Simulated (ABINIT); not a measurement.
# Beyond one shot: PtSe2 (P-3m1)

How far does self-consistency move the gap of PtSe2 (P-3m1)?

Program: ABINIT 10.8.3. Level of theory: PBEsol and many-body steps on it, plane waves. Results are calculated unless marked as measured.

## (1) Set-up

Symmetry: P-3m1, No. 164, trigonal system. Conventional cell: a = 3.717 Å, b = 3.717 Å, c = 5.820 Å, α = 90.00°, β = 90.00°, γ = 120.00°. Nearest to Pt lie 6 Se at 2.52 Å. Se has 3 Pt at 2.52 Å nearest. Farther neighbours and most contacts between anions are not listed.

The cell and positions are those that the Materials Project relaxed with its own functionals (PBE, PBE+U or r2SCAN), kept fixed. Spin-orbit coupling is left out unless a step names it.

## (2) Empty states on the mesh, 3×3×2 mesh, 140 bands

This step: ABINIT 10.8.3; DFT, PBEsol, plane waves, norm-conserving pseudopotentials.

The sums over transitions need many empty states on a uniform mesh; this step solves for them.

Contents of run.abi:

```
acell 3*1.0 Angstrom
rprim 
  3.717306547987 0.000000000003 0.000000000000
  -1.858653273996 3.219281904210 0.000000000000
  0.000000000000 0.000000000000 5.820074020000
ntypat 2
znucl 78 34
natom 3
typat 1 2 2
xred 
  0.000000000000 0.000000000000 0.000000000000
  0.666666666667 0.333333333333 0.774611840000
  0.333333333333 0.666666666667 0.225388160000
pp_dirpath "pseudos"
pseudos "Pt.upf, Se.upf"
ecut 48
ngkpt 3 3 2
nshiftk 1
shiftk 0 0 0
kptopt 1
chksymbreak 0
iscf -2
irdden 1
istwfk *1
nband 140
nbdbuf 12
tolwfr 1e-09
nstep 60
prtvol 0
indata_prefix "in"
outdata_prefix "out"
tmpdata_prefix "tmp"
```

Command:

```
$ OMP_NUM_THREADS=1 mpirun -n 4 abinit run.abi > log
```

Numbers of over 12 decimals in the logs are rounded to 6 here.

What it wrote:

```text
.Version 10.8.3 of ABINIT. v10.8.2 released Aug 2026.

 Symmetries : space group P-3 m 1 (#164); Bravais hP (primitive hexag.)
[... echo of the input left out ...]
== DATASET  1 ==================================================================
-   mpi_nproc: 4, omp_nthreads: 1 (-1 if OMP is not activated)

--- !DatasetInfo
iteration_state: {dtset: 1, }
dimensions: {natom: 3, nkpt: 6, mband: 140, nsppol: 1, nspinor: 1, nspden: 1, mpw: 7482, }
cutoff_energies: {ecut:  48.0, pawecutdg:  -1.0, }
[...]
2.35418    2.39869    2.47899    2.51927    2.51927    2.55039    2.55039    2.59614
   2.60580    2.60580    2.64512    2.68122    2.68122    2.68279    2.69958    2.74591
   2.74617    2.78054    2.78191    2.78565
 prteigrs : prtvol=0 or 1, do not print more k-points.

== END DATASET(S) ==============================================================
================================================================================

 -outvars: echo values of variables after computation  --------
            nband         140
             nkpt           6
          spgroup         164
 [... the other variables as echoed above ...]

 Calculation completed.
```

Elapsed: 82 s, on 4 MPI ranks of Arm Neoverse V1, shared host; peak memory 0.41 GiB; 5.5 min of CPU time.

Numbers from this step:

- gap: 0.7021 eV
- k of the valence top: 0, 0, 0
- k of the conduction bottom: 0.3333, 0.3333, 0
- least direct gap: 2.074 eV
- k points computed: 6
- lowest point of the top converged band, above the valence top: 60.4901 eV

On this mesh the gap is 0.702 eV.

The density comes from a self-consistent run that is not shown.

## (3) Screening, 3×3×2 mesh, 128 bands, screening to 106.1 eV

The RPA dielectric matrix is built and inverted for each q.

This step: RPA screening on PBEsol, plane waves, norm-conserving pseudopotentials.

run.abi, as its differences from that of step 2:

```diff
@@ -21,10 +21,11 @@
 chksymbreak 0
-iscf -2
-irdden 1
 istwfk *1
-nband 140
-nbdbuf 12
-tolwfr 1e-09
-nstep 60
-prtvol 0
+occopt 1
+irdwfk 1
+optdriver 3
+nband 128
+ecuteps 3.9
+inclvkb 2
+awtr 1
+symchi 1
 indata_prefix "in"
```

What it wrote:

```text
.Version 10.8.3 of ABINIT. v10.8.2 released Aug 2026.

 Symmetries : space group P-3 m 1 (#164); Bravais hP (primitive hexag.)
[... echo of the input left out ...]
== DATASET  1 ==================================================================
-   mpi_nproc: 4, omp_nthreads: 1 (-1 if OMP is not activated)

--- !DatasetInfo
iteration_state: {dtset: 1, }
dimensions: {natom: 3, nkpt: 6, mband: 128, nsppol: 1, nspinor: 1, nspden: 1, mpw: 7482, }
cutoff_energies: {ecut:  48.0, pawecutdg:  -1.0, }
electrons: {nelect:   6.60000000E+01, charge:   0.00000000E+00, occopt:   1.00000000E+00, tsmear:   1.00000000E-02, }

 SCREENING: Calculation of the susceptibility and dielectric matrices

 Based on a program developped by R.W. Godby, V. Olevano, G. Onida, and L. Reining.
 Incorporated in ABINIT by V. Olevano, G.-M. Rignanese, and M. Torrent.
.Using double precision arithmetic ; gwpc =  8

[... cell and pseudopotentials left out ...]
--------------------------------------------------------------------------------

 ==== K-mesh for the wavefunctions ====
 Number of points in the irreducible wedge :     6
[... list of points left out ...]
 Together with 12 symmetry operations and time-reversal symmetry
 yields    18 points in the full Brillouin Zone.

 ==== Q-mesh for the screening function ====
 Number of points in the irreducible wedge :     6
[... list of points left out ...]
 Together with 12 symmetry operations and time-reversal symmetry
 yields    18 points in the full Brillouin Zone.

 setmesh: FFT mesh size selected  =    25x   25x   45
          total number of points  =        28125

 vcoul_init : cutoff-mode = AUXILIARY_FUNCTION
 q-points for optical limit:   1
     1)      0.000010    0.000020    0.000030

- screening: taking advantage of time-reversal symmetry
- Maximum band index for partially occupied states nbvw = 33
- Remaining bands to be divided among processors   nbcw = 95
- Number of bands treated by each node ~23

 Number of electrons calculated from density =   66.0000; Expected =   66.0000
 average of density, n =  0.140421
 r_s =    1.1935
 omega_plasma =   36.1469 [eV]

 calculating chi0 at frequencies [eV] :
  1    0.000000E+00    0.000000E+00
  2    0.000000E+00    3.614692E+01

--------------------------------------------------------------------------------
  q-point number  1        q = ( 0.000000, 0.000000, 0.000000) [r.l.u.]
--------------------------------------------------------------------------------
[... chi0 elements left out ...]
 For q-point:  0.000010 0.000020 0.000030
  dielectric constant =  11.2429
  dielectric constant without local fields =  13.9003

  Average fulfillment of the sum rule on Im[epsilon] for q-point    1 :     41.74  [%]
[... wings left out ...]
  q-point number  2        q = ( 0.333333, 0.000000, 0.000000) [r.l.u.]
--------------------------------------------------------------------------------
[... chi0 elements left out ...]
  Average fulfillment of the sum rule on Im[epsilon] for q-point    2 :     45.15  [%]

 [... 4 further q-points ...]
```

The job ended after 47 s (4 MPI ranks; peak memory 1.1 GiB).

This step gave:

- ε∞ with local fields, on this mesh, along the program's q direction: 11.24
- the same without local fields: 13.90
- plasma frequency: 36.15 eV
- plane waves in the screening matrix: 183

Local fields lower ε∞ by 19 %. On a Γ-centred mesh this coarse the value itself is usually too large, while a short band sum pulls it down.

## (4) G0W0

The self-energy is evaluated for the states that the input lists, and the levels follow from it, in one-shot runs by the linearised quasiparticle equation.

This step: G0W0 on PBEsol, plane waves, norm-conserving pseudopotentials.

run.abi, as its differences from that of step 3:

```diff
@@ -24,8 +24,21 @@
 irdwfk 1
-optdriver 3
+optdriver 4
 nband 128
+gwcalctyp 0
+ecutsigx 48
+symsigma 1
+nkptgw 4
+kptgw 
+  0.0000000000 0.0000000000 0.0000000000
+  0.3333333333 0.3333333333 0.0000000000
+  0.3333333333 0.0000000000 0.5000000000
+  0.0000000000 0.0000000000 0.5000000000
+bdgw 
+  31 35
+  32 35
+  32 35
+  32 35
 ecuteps 3.9
-inclvkb 2
-awtr 1
-symchi 1
+irdscr 1
+ppmodel 1
 indata_prefix "in"
```

What it wrote:

```text
.Version 10.8.3 of ABINIT. v10.8.2 released Aug 2026.

 Symmetries : space group P-3 m 1 (#164); Bravais hP (primitive hexag.)
[... echo of the input left out ...]
== DATASET  1 ==================================================================
-   mpi_nproc: 4, omp_nthreads: 1 (-1 if OMP is not activated)

--- !DatasetInfo
iteration_state: {dtset: 1, }
dimensions: {natom: 3, nkpt: 6, mband: 128, nsppol: 1, nspinor: 1, nspden: 1, mpw: 7482, }
cutoff_energies: {ecut:  48.0, pawecutdg:  -1.0, }
electrons: {nelect:   6.60000000E+01, charge:   0.00000000E+00, occopt:   1.00000000E+00, tsmear:   1.00000000E-02, }

 SIGMA: Calculation of the GW corrections

 Based on a program developped by R.W. Godby, V. Olevano, G. Onida, and L. Reining.
 Incorporated in ABINIT by V. Olevano, G.-M. Rignanese, and M. Torrent.
.Using double precision arithmetic ; gwpc =  8

[... cell and pseudopotentials left out ...]
--------------------------------------------------------------------------------

 ==== K-mesh for the wavefunctions ====
 Number of points in the irreducible wedge :     6
[... list of points left out ...]
 Together with 12 symmetry operations and time-reversal symmetry
 yields    18 points in the full Brillouin Zone.

 ==== Q-mesh for screening function ====
 Number of points in the irreducible wedge :     6
[... list of points left out ...]
 Together with 12 symmetry operations and time-reversal symmetry
 yields    18 points in the full Brillouin Zone.

 vcoul_init : cutoff-mode = AUXILIARY_FUNCTION
 q-points for optical limit:   1
     1)      0.000010    0.000020    0.000030
 setmesh: FFT mesh size selected  =    40x   40x   72
          total number of points  =       115200

 Number of electrons calculated from density =   66.0000; Expected =   66.0000
 average of density, n =  0.140421
 r_s =    1.1935
 omega_plasma =   36.1469 [eV]

 === KS Band Gaps ===
  >>>> For spin  1
   Minimum direct gap =   2.0740 [eV], located at k-point      :   0.3333  0.0000  0.5000
   Fundamental gap    =   0.7022 [eV], Top of valence bands at :   0.0000  0.0000  0.0000
                                       Bottom of conduction at :   0.3333  0.3333  0.0000
 SIGMA fundamental parameters:
 PLASMON POLE MODEL  1
 number of plane-waves for SigmaX                 7415
 number of plane-waves for SigmaC and W            183
 number of plane-waves for wavefunctions          7415
 number of bands                                   128
 number of independent spin polarizations            1
 number of spinorial components                      1
 number of k-points in IBZ                           6
 number of q-points in IBZ                           6
 number of symmetry operations                      12
 number of k-points in BZ                           18
 number of q-points in BZ                           18
 number of frequencies for dSigma/dE                 9
 frequency step for dSigma/dE [eV]                0.25
 number of omega for Sigma on real axis              0
 max omega for Sigma on real axis  [eV]           0.00
 zcut for avoiding poles [eV]                     0.10

 EPSILON^-1 parameters (SCR file):
 dimension of the eps^-1 matrix on file            183
 dimension of the eps^-1 matrix used               183
 number of plane-waves for wavefunctions          7415
 number of bands                                   128
 number of q-points in IBZ                           6
 number of frequencies                               2
 number of real frequencies                          1
 number of imag frequencies                          1

 matrix elements of self-energy operator (all in [eV])

 Perturbative Calculation

--- !SelfEnergy_ee
iteration_state: {dtset: 1, }
kpoint     : [   0.000,    0.000,    0.000, ]
spin       : 1
KS_gap     :    2.264
QP_gap     :    3.108
Delta_QP_KS:    0.845
data: !SigmaeeData |
     Band     E0 <VxcDFT>   SigX SigC(E0)      Z dSigC/dE  Sig(E)    E-E0       E
       31   6.308 -15.209 -16.673   1.438   0.801  -0.248 -15.230  -0.021   6.287
       32   6.308 -15.209 -16.673   1.438   0.801  -0.248 -15.230  -0.021   6.287
       33   6.842 -14.850 -15.676   0.889   0.800  -0.249 -14.800   0.051   6.893
       34   9.106 -17.580 -13.920  -2.540   0.799  -0.251 -16.685   0.895  10.001
       35   9.106 -17.580 -13.920  -2.540   0.799  -0.251 -16.685   0.895  10.001

--- !SelfEnergy_ee
iteration_state: {dtset: 1, }
kpoint     : [   0.333,    0.333,    0.000, ]
spin       : 1
KS_gap     :    2.085
QP_gap     :    2.720
Delta_QP_KS:    0.634
data: !SigmaeeData |
     Band     E0 <VxcDFT>   SigX SigC(E0)      Z dSigC/dE  Sig(E)    E-E0       E
       32   5.459 -18.097 -21.238   3.302   0.792  -0.263 -17.969   0.127   5.586
[...]
--- !SelfEnergy_ee
iteration_state: {dtset: 1, }
kpoint     : [   0.333,    0.000,    0.500, ]
spin       : 1
KS_gap     :    2.074
QP_gap     :    2.832
Delta_QP_KS:    0.758
data: !SigmaeeData |
     Band     E0 <VxcDFT>   SigX SigC(E0)      Z dSigC/dE  Sig(E)    E-E0       E
[...]
--- !SelfEnergy_ee
iteration_state: {dtset: 1, }
kpoint     : [   0.000,    0.000,    0.500, ]
spin       : 1
KS_gap     :    3.181
QP_gap     :    4.164
Delta_QP_KS:    0.983
data: !SigmaeeData |
     Band     E0 <VxcDFT>   SigX SigC(E0)      Z dSigC/dE  Sig(E)    E-E0       E
[...]
33   6.186 -15.075 -16.558   1.436   0.801  -0.248 -15.113  -0.037   6.148
       34   9.367 -18.029 -14.216  -2.629   0.798  -0.252 -17.084   0.946  10.313
       35   9.367 -18.029 -14.216  -2.629   0.798  -0.252 -17.084   0.946  10.313

== END DATASET(S) ==============================================================
================================================================================

 -outvars: echo values of variables after computation  --------
           etotal      0.0000000000E+00
            nband         128
             nkpt           6
          spgroup         164
 [... the other variables as echoed above ...]

 Calculation completed.
```

The job ended after 14 s (4 MPI ranks; peak memory 0.94 GiB; 54 s of CPU time).

Numbers from this step:

```
G0W0 gap on the mesh                         : 1.412 eV
starting gap on the mesh                     : 0.7021 eV
k of the valence top                         : 0, 0, 0
k of the conduction bottom                   : 0.3333, 0.3333, 0
Z at the valence top                         : 0.8
Z at the conduction bottom                   : 0.804
least direct G0W0 gap on the computed points : 2.719 eV
```

The gap on the mesh goes from 0.70 eV to 1.41 eV, a correction of +0.71 eV.

## (5) evGW0, cycle 1

This step: evGW0 on PBEsol, plane waves, norm-conserving pseudopotentials.

run.abi, as its differences from that of step 4:

```diff
@@ -26,16 +26,20 @@
 nband 128
-gwcalctyp 0
+gwcalctyp 10
 ecutsigx 48
 symsigma 1
-nkptgw 4
+nkptgw 6
 kptgw 
   0.0000000000 0.0000000000 0.0000000000
+  0.3333333333 0.0000000000 0.0000000000
   0.3333333333 0.3333333333 0.0000000000
+  0.0000000000 0.0000000000 0.5000000000
   0.3333333333 0.0000000000 0.5000000000
-  0.0000000000 0.0000000000 0.5000000000
+  0.3333333333 0.3333333333 0.5000000000
 bdgw 
-  31 35
-  32 35
-  32 35
-  32 35
+  25 39
+  25 39
+  25 39
+  25 39
+  25 39
+  25 39
 ecuteps 3.9
```

What it wrote:

```text
.Version 10.8.3 of ABINIT. v10.8.2 released Aug 2026.

 Symmetries : space group P-3 m 1 (#164); Bravais hP (primitive hexag.)
[... echo of the input left out ...]
== DATASET  1 ==================================================================
-   mpi_nproc: 4, omp_nthreads: 1 (-1 if OMP is not activated)

--- !DatasetInfo
iteration_state: {dtset: 1, }
dimensions: {natom: 3, nkpt: 6, mband: 128, nsppol: 1, nspinor: 1, nspden: 1, mpw: 7482, }
cutoff_energies: {ecut:  48.0, pawecutdg:  -1.0, }
electrons: {nelect:   6.60000000E+01, charge:   0.00000000E+00, occopt:   1.00000000E+00, tsmear:   1.00000000E-02, }

 SIGMA: Calculation of the GW corrections

 Based on a program developped by R.W. Godby, V. Olevano, G. Onida, and L. Reining.
 Incorporated in ABINIT by V. Olevano, G.-M. Rignanese, and M. Torrent.
.Using double precision arithmetic ; gwpc =  8

[... cell and pseudopotentials left out ...]
--------------------------------------------------------------------------------

 ==== K-mesh for the wavefunctions ====
 Number of points in the irreducible wedge :     6
[... list of points left out ...]
 Together with 12 symmetry operations and time-reversal symmetry
 yields    18 points in the full Brillouin Zone.

 ==== Q-mesh for screening function ====
 Number of points in the irreducible wedge :     6
[... list of points left out ...]
 Together with 12 symmetry operations and time-reversal symmetry
 yields    18 points in the full Brillouin Zone.

 vcoul_init : cutoff-mode = AUXILIARY_FUNCTION
 q-points for optical limit:   1
     1)      0.000010    0.000020    0.000030
 setmesh: FFT mesh size selected  =    40x   40x   72
          total number of points  =       115200

 Number of electrons calculated from density =   66.0000; Expected =   66.0000
[...]
KS_gap     :    2.074
QP_gap     :    2.832
Delta_QP_KS:    0.758
data: !SigmaeeData |
     Band     E_DFT   <VxcDFT>   E(N-1)  <Hhartree>   SigX  SigC[E(N-1)]    Z     dSigC/dE  Sig[E(N)]  DeltaE  E(N)_pert E(N)_diago
[...]
--- !SelfEnergy_ee
iteration_state: {dtset: 1, }
kpoint     : [   0.333,    0.333,    0.500, ]
spin       : 1
KS_gap     :    3.520
QP_gap     :    4.268
Delta_QP_KS:    0.747
data: !SigmaeeData |
     Band     E_DFT   <VxcDFT>   E(N-1)  <Hhartree>   SigX  SigC[E(N-1)]    Z     dSigC/dE  Sig[E(N)]  DeltaE  E(N)_pert E(N)_diago
[...]
38    13.842   -10.660    13.842    24.503    -5.647    -4.587     0.825    -0.212   -10.308     0.352    14.195    14.442
       39    14.492    -9.057    14.492    23.549    -4.242    -4.538     0.825    -0.212    -8.829     0.228    14.720    14.768

 New Fermi energy :        2.829099E-01 Ha ,    7.698370E+00 eV

 === QP Band Gaps ===
  >>>> For spin  1
   Minimum direct gap =   2.8722 [eV], located at k-point      :   0.3333  0.3333  0.0000
   Fundamental gap    =   1.5860 [eV], Top of valence bands at :   0.0000  0.0000  0.0000
                                       Bottom of conduction at :   0.3333  0.3333  0.0000

 writing QP data on file : out_QPS

 Convergence of QP corrections
 >>>>> For spin  1 <<<<<
.  kptgw no:  1; Maximum DeltaE = (   0.000   0.000) for band index: 10
.  kptgw no:  2; Maximum DeltaE = (   0.103   0.000) for band index: 11
.  kptgw no:  3; Maximum DeltaE = (   0.147   0.003) for band index: 11
.  kptgw no:  4; Maximum DeltaE = (   0.074   0.001) for band index: 13
.  kptgw no:  5; Maximum DeltaE = (   0.112   0.015) for band index: 11
.  kptgw no:  6; Maximum DeltaE = (   0.140  -0.000) for band index: 12

== END DATASET(S) ==============================================================
================================================================================

 -outvars: echo values of variables after computation  --------
           etotal      0.0000000000E+00
            nband         128
             nkpt           6
          spgroup         164
 [... the other variables as echoed above ...]

 Calculation completed.
```

Elapsed: 62 s, on 4 MPI ranks; peak memory 1.7 GiB.

This step gave:

| Quantity | Value |
| --- | --- |
| quasiparticle gap on the mesh | 1.586 eV |
| gap of the density functional on the mesh | 0.7021 eV |
| k of the valence top | 0, 0, 0 |
| k of the conduction bottom | 0.3333, 0.3333, 0 |
| Z at the valence top | 0.8 |
| Z at the conduction bottom | 0.804 |
| least direct quasiparticle gap on the computed points | 2.872 eV |

Against G0W0 in ABINIT (3×3×2 mesh, 128 bands, screening to 106.1 eV, Godby-Needs plasmon pole), the gap moves by +0.174 eV. This first cycle still uses the starting levels; it takes the full correction, at all points of the mesh, and its linearised value is 1.412 eV.

## (6) evGW0, cycle 2

The corrected levels of the last cycle go back in.

run.abi, as its differences from that of step 5:

```diff
@@ -47,2 +47,3 @@
 ppmodel 1
+irdqps 1
 indata_prefix "in"
```

What it wrote:

```text
.Version 10.8.3 of ABINIT. v10.8.2 released Aug 2026.

 Symmetries : space group P-3 m 1 (#164); Bravais hP (primitive hexag.)
[... echo of the input left out ...]
== DATASET  1 ==================================================================
-   mpi_nproc: 4, omp_nthreads: 1 (-1 if OMP is not activated)

--- !DatasetInfo
iteration_state: {dtset: 1, }
dimensions: {natom: 3, nkpt: 6, mband: 128, nsppol: 1, nspinor: 1, nspden: 1, mpw: 7482, }
cutoff_energies: {ecut:  48.0, pawecutdg:  -1.0, }
[...]
.  kptgw no:  4; Maximum DeltaE = (   0.008   0.002) for band index: 13
.  kptgw no:  5; Maximum DeltaE = (  -0.000   0.001) for band index: 11
.  kptgw no:  6; Maximum DeltaE = (  -0.002   0.000) for band index: 14

== END DATASET(S) ==============================================================
================================================================================

 -outvars: echo values of variables after computation  --------
           etotal      0.0000000000E+00
            nband         128
             nkpt           6
          spgroup         164
 [... the other variables as echoed above ...]

 Calculation completed.
```

It took 62 s on 4 MPI ranks; peak memory 1.7 GiB.

This step gave:

```
quasiparticle gap on the mesh                         : 1.464 eV
gap of the density functional on the mesh             : 0.7021 eV
k of the valence top                                  : 0, 0, 0
k of the conduction bottom                            : 0.3333, 0.3333, 0
least direct quasiparticle gap on the computed points : 2.784 eV
```

Against the cycle before, the gap moves by −0.122 eV.

(Part 1 of 3 ends here.)

[Paths, hosts, dates, memory and timing lines, banners, echoed tables and standing remarks are left out of the program output.]

[Logs are printed without paths, hosts, clocks, repeated set-up lines and the standing remarks that a program may print on its own settings, such as how far it seeks lower states.]

[Runs of the session that timed out or met a known fault of the program may be left out.]

[Hosts, paths, dates, database ids (printed as entryN), source tags and the programs' standing remarks are cut or masked in the printed files.]

[G0W0 gaps are taken among the corrected bands and points alone; a level outside them can change the order at an edge.]

[Where the unnamed code stands beside ABINIT at settings called matched, ABINIT's density can come from a denser mesh and the files from another edition; pairs whose starting gaps differed by over 0.03 eV were left out, so agreement reads better than it is.]
